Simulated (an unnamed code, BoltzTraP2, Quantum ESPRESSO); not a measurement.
# LiHF2: band edges in two programs, part 3 of 4

How far can the band-edge numbers of LiHF2 be trusted? Compute them twice, with different programs.

Quantum ESPRESSO 7.5 and the unnamed code; DFT PBEsol, scalar-relativistic, plane waves, PseudoDojo norm-conserving pseudopotentials.

So far. Step 5 (Transport from the interpolated bands, Quantum ESPRESSO): The thermal density-of-states mass of electrons, 0.75 mₑ, agrees with 0.74 mₑ from the curvature and the valley count. Step 6 (Deformation potentials, Quantum ESPRESSO): One per cent more volume, by uniform scaling, moves the gap of 8.22 eV by -48 meV.

## 7. Zone-centre phonons and dielectric response, Quantum ESPRESSO

Polar scattering is set by the two dielectric constants and the longitudinal optical modes, which linear response at the zone centre gives.

This step: DFT PBEsol, scalar-relativistic, plane waves, PseudoDojo norm-conserving pseudopotentials (Quantum ESPRESSO 7.5).

Contents of ph.in:

```
phonons
&INPUTPH
  prefix = 'x'
  outdir = './tmp'
  fildyn = 'g.dyn'
  tr2_ph = 1.0d-16
  epsil  = .true.
/
0.000000000 0.000000000 0.000000000
```

Contents of scf.in:

```
&CONTROL
  calculation = 'scf'
  prefix      = 'x'
  outdir      = './tmp'
  pseudo_dir  = './pseudo'
  tprnfor     = .true.
  tstress     = .true.
/
&SYSTEM
  ibrav       = 0
  nat         = 4
  ntyp        = 3
  ecutwfc     = 84.0
  occupations = 'fixed'
  nbnd        = 11
/
&ELECTRONS
  conv_thr         = 1.0d-12
  mixing_beta      = 0.7
  electron_maxstep = 100
/
ATOMIC_SPECIES
 Li      6.9400  Li.upf
 H       1.0080  H.upf
 F      18.9984  F.upf
CELL_PARAMETERS angstrom
     2.559840629   -1.494982430   -0.192182899
     2.559840629    1.494982430   -0.192182899
    -2.854760962    0.000000000    4.580824283
ATOMIC_POSITIONS crystal
 Li     0.000000000   0.000000000   0.000000000
 H      0.000000000   0.000000000   0.500000000
 F      0.183426803   0.183426803   0.760029117
 F      0.816573197   0.816573197   0.239970883
K_POINTS automatic
 8 8 6 0 0 0
```

Started as:

```
$ OMP_NUM_THREADS=1 mpirun -n 4 ph.x -nk 4 -in ph.in > ph.out
```

The program printed:

```text
[banner, memory and clock lines left out]
Program PHONON v.7.5

     ./tmp/x.save/

     IMPORTANT: XC functional enforced from input :
     Exchange-correlation= PBESOL
                           (   1   4  10   8   0   0   0)
     Any further DFT definition will be discarded
     Please, verify this is what you really want

     G-vector sticks info

     Reading collected, re-writing distributed wavefunctions in ./tmp/

     Number and degeneracy of irreps per q-point
       N         xq(1)         xq(2)         xq(3)   N irreps
       1   0.000000000   0.000000000   0.000000000      12
     No degeneracy

     Calculation of q =    0.0000000   0.0000000   0.0000000

     phonons

     bravais-lattice index     =            0
     lattice parameter (alat)  =       5.6137  a.u.
     unit-cell volume          =     225.5325 (a.u.)^3
     number of atoms/cell      =            4
     number of atomic types    =            3
     kinetic-energy cut-off    =      84.0000  Ry
     charge density cut-off    =     336.0000  Ry
     convergence threshold     =      1.0E-16
     beta                      =       0.7000
     number of iterations used =            4
     Exchange-correlation= PBESOL
                           (   1   4  10   8   0   0   0)

     celldm(1)=    5.61369  celldm(2)=    0.00000  celldm(3)=    0.00000
     celldm(4)=    0.00000  celldm(5)=    0.00000  celldm(6)=    0.00000

     crystal axes: (cart. coord. in units of alat)
               a(1) = (  0.8617 -0.5033 -0.0647 )
               a(2) = (  0.8617  0.5033 -0.0647 )
               a(3) = ( -0.9610  0.0000  1.5420 )

     reciprocal axes: (cart. coord. in units 2 pi/alat)
               b(1) = (  0.6087 -0.9935  0.3794 )
               b(2) = (  0.6087  0.9935  0.3794 )
               b(3) = (  0.0511  0.0000  0.6803 )

     Atoms inside the unit cell:

     Cartesian axes

     site n.  atom      mass           positions (alat units)
        1  Li      6.9400   tau(    1) = (    0.00000    0.00000    0.00000  )
        2  H       1.0080   tau(    2) = (   -0.48050    0.00000    0.77102  )
        3  F      18.9984   tau(    3) = (   -0.41426    0.00000    1.14826  )
        4  F      18.9984   tau(    4) = (    1.17669   -0.00000    0.26439  )

     Computing dynamical matrix for
                    q = (   0.0000000   0.0000000   0.0000000 )

      5 Sym.Ops. (with q -> -q+G )

     G cutoff =  268.2111  (  23503 G-vectors)     FFT grid: ( 36, 36, 60)
     number of k points=   114

     PseudoPot. # 1 for Li read from file:
     ./pseudo/Li.upf
     Pseudo is Norm-conserving, Zval =  3.0
     Using radial grid of 1944 points,  4 beta functions with:
                l(1) =   0
                l(2) =   0
                l(3) =   1
                l(4) =   1

     PseudoPot. # 2 for H  read from file:
     ./pseudo/H.upf
     Pseudo is Norm-conserving, Zval =  1.0
     Using radial grid of 1180 points,  3 beta functions with:
                l(1) =   0
                l(2) =   0
                l(3) =   1

     PseudoPot. # 3 for F  read from file:
     ./pseudo/F.upf
     Pseudo is Norm-conserving + core correction, Zval =  7.0
     Using radial grid of  832 points,  5 beta functions with:
                l(1) =   0
                l(2) =   0
                l(3) =   1
                l(4) =   1
                l(5) =   2

     Mode symmetry, C_2h (2/m)  point group:

     Electric field:
     Dielectric constant
     Born effective charges as d Force / d E

     Atomic displacements:
     There are   12 irreducible representations

     Representation     1      1 modes -  To be done

     Representation     2      1 modes -  To be done

     Representation     3      1 modes -  To be done

     Representation     4      1 modes -  To be done

     Representation     5      1 modes -  To be done

     Representation     6      1 modes -  To be done

     Representation     7      1 modes -  To be done

     Representation     8      1 modes -  To be done

     Representation     9      1 modes -  To be done

     Representation    10      1 modes -  To be done

     Representation    11      1 modes -  To be done

     Representation    12      1 modes -  To be done

     Alpha used in Ewald sum =   2.8000

     Electric Fields Calculation

      thresh= 1.000E-02 alpha_mix =  0.700 |ddv_scf|^2 =  4.020E-08

      thresh= 2.005E-05 alpha_mix =  0.700 |ddv_scf|^2 =  1.379E-08

      thresh= 1.174E-05 alpha_mix =  0.700 |ddv_scf|^2 =  2.795E-09

      thresh= 5.287E-06 alpha_mix =  0.700 |ddv_scf|^2 =  1.897E-11

      thresh= 4.355E-07 alpha_mix =  0.700 |ddv_scf|^2 =  2.578E-13

      thresh= 5.077E-08 alpha_mix =  0.700 |ddv_scf|^2 =  5.664E-15

      thresh= 7.526E-09 alpha_mix =  0.700 |ddv_scf|^2 =  2.661E-16

      thresh= 1.631E-09 alpha_mix =  0.700 |ddv_scf|^2 =  1.625E-18

     End of electric fields calculation

          Dielectric constant in cartesian axis

          (       1.854774510      -0.000000000       0.046144039 )
          (       0.000000000       1.848024026       0.000000000 )
          (       0.046144226       0.000000000       2.108258747 )

          Effective charges (d Force / dE) in cartesian axis without acoustic sum rule applied (asr)

           atom    1  Li    Mean Z*:        1.07282
      Ex  (        1.07370        0.00000        0.00640 )
      Ey  (        0.00000        1.07348       -0.00000 )
      Ez  (        0.00017       -0.00000        1.07128 )
           atom    2  H     Mean Z*:        0.92332
      Ex  (        0.42665       -0.00000        0.27007 )
      Ey  (        0.00000        0.37752        0.00000 )
      Ez  (        0.27707        0.00000        1.96579 )
           atom    3  F     Mean Z*:       -0.99779
      Ex  (       -0.74990       -0.00000       -0.13823 )
      Ey  (       -0.00000       -0.72522        0.00000 )
      Ez  (       -0.13862        0.00000       -1.51826 )
           atom    4  F     Mean Z*:       -0.99779
      Ex  (       -0.74990       -0.00000       -0.13823 )
      Ey  (       -0.00000       -0.72522        0.00000 )
      Ez  (       -0.13862        0.00000       -1.51826 )

          Effective charges Sum: Mean:        0.00055
              0.00055       -0.00000       -0.00000
             -0.00000        0.00056        0.00000
              0.00000        0.00000        0.00054

          Effective charges (d Force / dE) in cartesian axis with asr applied:
           atom    1  Li    Mean Z*:        1.07268
      E*x (        1.07356        0.00000        0.00640 )
      E*y (        0.00000        1.07334       -0.00000 )
      E*z (        0.00017       -0.00000        1.07114 )
           atom    2  H     Mean Z*:        0.92318
[...]
E*z (        0.27707        0.00000        1.96566 )
           atom    3  F     Mean Z*:       -0.99793
      E*x (       -0.75004       -0.00000       -0.13823 )
      E*y (       -0.00000       -0.72536       -0.00000 )
      E*z (       -0.13862        0.00000       -1.51840 )
           atom    4  F     Mean Z*:       -0.99793
      E*x (       -0.75004       -0.00000       -0.13823 )
      E*y (       -0.00000       -0.72536        0.00000 )
      E*z (       -0.13862        0.00000       -1.51840 )

     Representation #   1 mode #   1

     Self-consistent Calculation

      thresh= 1.000E-02 alpha_mix =  0.700 |ddv_scf|^2 =  2.513E-05

      thresh= 5.013E-04 alpha_mix =  0.700 |ddv_scf|^2 =  2.151E-06

      thresh= 1.467E-04 alpha_mix =  0.700 |ddv_scf|^2 =  1.090E-08

      thresh= 1.044E-05 alpha_mix =  0.700 |ddv_scf|^2 =  3.096E-09

      thresh= 5.564E-06 alpha_mix =  0.700 |ddv_scf|^2 =  2.699E-11

      thresh= 5.196E-07 alpha_mix =  0.700 |ddv_scf|^2 =  3.488E-13

      thresh= 5.906E-08 alpha_mix =  0.700 |ddv_scf|^2 =  1.083E-14

      thresh= 1.041E-08 alpha_mix =  0.700 |ddv_scf|^2 =  3.264E-16

[...]
End of self-consistent calculation

     Convergence has been achieved

     Representation #   2 mode #   2

     Self-consistent Calculation

[...]
End of self-consistent calculation

     Convergence has been achieved

     Representation #   3 mode #   3

     Self-consistent Calculation

[...]
End of self-consistent calculation

     Convergence has been achieved

     Representation #   4 mode #   4

     Self-consistent Calculation

[...]
End of self-consistent calculation

     Convergence has been achieved

     Representation #   5 mode #   5

     Self-consistent Calculation

[...]
End of self-consistent calculation

     Convergence has been achieved

     Representation #   6 mode #   6

     Self-consistent Calculation

[...]
End of self-consistent calculation

     Convergence has been achieved

     Representation #   7 mode #   7

     Self-consistent Calculation

[...]
End of self-consistent calculation

     Convergence has been achieved

     Representation #   8 mode #   8

     Self-consistent Calculation

[...]
End of self-consistent calculation

     Convergence has been achieved

     Representation #   9 mode #   9

     Self-consistent Calculation

[...]
End of self-consistent calculation

     Convergence has been achieved

     Representation #  10 mode #  10

     Self-consistent Calculation

[...]
End of self-consistent calculation

     Convergence has been achieved

     Representation #  11 mode #  11

     Self-consistent Calculation

[...]
thresh= 2.565E-09 alpha_mix =  0.700 |ddv_scf|^2 =  1.865E-17

     End of self-consistent calculation

     Convergence has been achieved

     Representation #  12 mode #  12

     Self-consistent Calculation

      thresh= 1.000E-02 alpha_mix =  0.700 |ddv_scf|^2 =  2.988E-08

      thresh= 1.729E-05 alpha_mix =  0.700 |ddv_scf|^2 =  1.762E-08

      thresh= 1.328E-05 alpha_mix =  0.700 |ddv_scf|^2 =  6.103E-10

      thresh= 2.470E-06 alpha_mix =  0.700 |ddv_scf|^2 =  3.944E-12

      thresh= 1.986E-07 alpha_mix =  0.700 |ddv_scf|^2 =  6.935E-14

      thresh= 2.633E-08 alpha_mix =  0.700 |ddv_scf|^2 =  5.301E-16

      thresh= 2.302E-09 alpha_mix =  0.700 |ddv_scf|^2 =  2.642E-17

     End of self-consistent calculation

     Convergence has been achieved

     Number of q in the star =    1
     List of q in the star:
          1   0.000000000   0.000000000   0.000000000

          Dielectric constant in cartesian axis

          (       1.854774510      -0.000000000       0.046144039 )
          (       0.000000000       1.848024026       0.000000000 )
          (       0.046144226       0.000000000       2.108258747 )

          Effective charges (d Force / dE) in cartesian axis without acoustic sum rule applied (asr)

           atom    1  Li    Mean Z*:        1.07282
      Ex  (        1.07370        0.00000        0.00640 )
      Ey  (        0.00000        1.07348       -0.00000 )
      Ez  (        0.00017       -0.00000        1.07128 )
           atom    2  H     Mean Z*:        0.92332
      Ex  (        0.42665       -0.00000        0.27007 )
      Ey  (        0.00000        0.37752        0.00000 )
      Ez  (        0.27707        0.00000        1.96579 )
           atom    3  F     Mean Z*:       -0.99779
      Ex  (       -0.74990       -0.00000       -0.13823 )
      Ey  (       -0.00000       -0.72522        0.00000 )
      Ez  (       -0.13862        0.00000       -1.51826 )
           atom    4  F     Mean Z*:       -0.99779
      Ex  (       -0.74990       -0.00000       -0.13823 )
      Ey  (       -0.00000       -0.72522        0.00000 )
      Ez  (       -0.13862        0.00000       -1.51826 )

          Effective charges Sum: Mean:        0.00055
              0.00055       -0.00000       -0.00000
             -0.00000        0.00056        0.00000
              0.00000        0.00000        0.00054

          Effective charges (d Force / dE) in cartesian axis with asr applied:
           atom    1  Li    Mean Z*:        1.07268
      E*x (        1.07356        0.00000        0.00640 )
      E*y (        0.00000        1.07334       -0.00000 )
      E*z (        0.00017       -0.00000        1.07114 )
           atom    2  H     Mean Z*:        0.92318
      E*x (        0.42652        0.00000        0.27007 )
      E*y (        0.00000        0.37738       -0.00000 )
      E*z (        0.27707        0.00000        1.96566 )
           atom    3  F     Mean Z*:       -0.99793
      E*x (       -0.75004       -0.00000       -0.13823 )
      E*y (       -0.00000       -0.72536       -0.00000 )
      E*z (       -0.13862        0.00000       -1.51840 )
           atom    4  F     Mean Z*:       -0.99793
      E*x (       -0.75004       -0.00000       -0.13823 )
      E*y (       -0.00000       -0.72536        0.00000 )
      E*z (       -0.13862        0.00000       -1.51840 )

     Diagonalizing the dynamical matrix

     q = (    0.000000000   0.000000000   0.000000000 )

 **************************************************************************
     freq (    1) =      -0.534058 [THz] =     -17.814253 [cm-1]
     freq (    2) =      -0.523798 [THz] =     -17.472015 [cm-1]
     freq (    3) =      -0.510982 [THz] =     -17.044530 [cm-1]
     freq (    4) =       4.796261 [THz] =     159.986041 [cm-1]
     freq (    5) =       4.828540 [THz] =     161.062770 [cm-1]
     freq (    6) =       8.577633 [THz] =     286.119040 [cm-1]
     freq (    7) =       8.779086 [THz] =     292.838786 [cm-1]
     freq (    8) =       9.525051 [THz] =     317.721491 [cm-1]
     freq (    9) =      20.271988 [THz] =     676.200726 [cm-1]
     freq (   10) =      34.193895 [THz] =    1140.585564 [cm-1]
     freq (   11) =      34.330338 [THz] =    1145.136815 [cm-1]
     freq (   12) =      51.808411 [THz] =    1728.142588 [cm-1]
 **************************************************************************

     Mode symmetry, C_2h (2/m)  point group:

     freq (   1-   1) =        -17.8  [cm-1]   --> A_u             I
     freq (   2-   2) =        -17.5  [cm-1]   --> B_u             I
     freq (   3-   3) =        -17.0  [cm-1]   --> B_u             I
     freq (   4-   4) =        160.0  [cm-1]   --> A_g             R
     freq (   5-   5) =        161.1  [cm-1]   --> B_g             R
     freq (   6-   6) =        286.1  [cm-1]   --> A_u             I
     freq (   7-   7) =        292.8  [cm-1]   --> B_u             I
     freq (   8-   8) =        317.7  [cm-1]   --> B_u             I
     freq (   9-   9) =        676.2  [cm-1]   --> A_g             R
     freq (  10-  10) =       1140.6  [cm-1]   --> A_u             I
     freq (  11-  11) =       1145.1  [cm-1]   --> B_u             I
     freq (  12-  12) =       1728.1  [cm-1]   --> B_u             I
```

ε∞:

```
1.85 0.00 0.05
0.00 1.85 0.00
0.05 0.00 2.11
```

Born charge (rows field, columns displacement), before the sum rule (e), principal values of the symmetric part by kind of site:

```
atom  atoms with these values    low  middle   high   mean
 Li1                        1   1.07    1.07   1.08   1.07
  H2                        1   0.38    0.38   2.01   0.92
  F3                        2  -1.54   -0.73  -0.73  -1.00
```

In full for H2:

```
0.43 0.00 0.27
0.00 0.38 0.00
0.28 0.00 1.97
```

Normalised displacements of the dynamical-matrix file; no sum rule. Modes at Γ, with each element's share of the kinetic energy (negative means imaginary):

```
mode  frequency (cm⁻¹)  symmetry  Li %  H %  F %
   1             -17.8     A_u I    16    2   82
   2             -17.5     B_u I    16    2   82
   3             -17.0     B_u I    16    2   82
   4             160.0     A_g R     0    0  100
   5             161.1     B_g R     0    0  100
   6             286.1     A_u I    84    1   15
   7             292.8     B_u I    83    1   16
   8             317.7     B_u I    83    1   16
   9             676.2     A_g R     0    0  100
  10            1140.6     A_u I     0   97    3
  11            1145.1     B_u I     0   97    3
  12            1728.1     B_u I     2   97    1
```

Displacements in mode 1 (-17.8 cm⁻¹), the largest set to 1:
```
Li1  0.00 -1.00  0.00
H2   0.00 -0.98  0.00
F3   0.00 -0.98  0.00
F4   0.00 -0.98  0.00
```

Displacements in mode 11 (1145.1 cm⁻¹), the largest set to 1:
```
Li1  0.00  0.00  0.00
H2   1.00  0.00 -0.12
F3  -0.03  0.00  0.00
F4  -0.03  0.00  0.00
```

The three lowest modes stand at up to 18 cm⁻¹ in size, where pure translations would give zero.

(Continued in part 4 of 4.)

[Launcher and loader lines and one remark on files are left out of these logs.]

[Logs are printed without paths, hosts, clocks, repeated set-up lines and the standing remarks that a program may print on its own settings, such as how far it seeks lower states.]

[Hosts, paths, dates, database ids (printed as entryN), source tags and the programs' standing remarks are cut or masked in the printed files.]
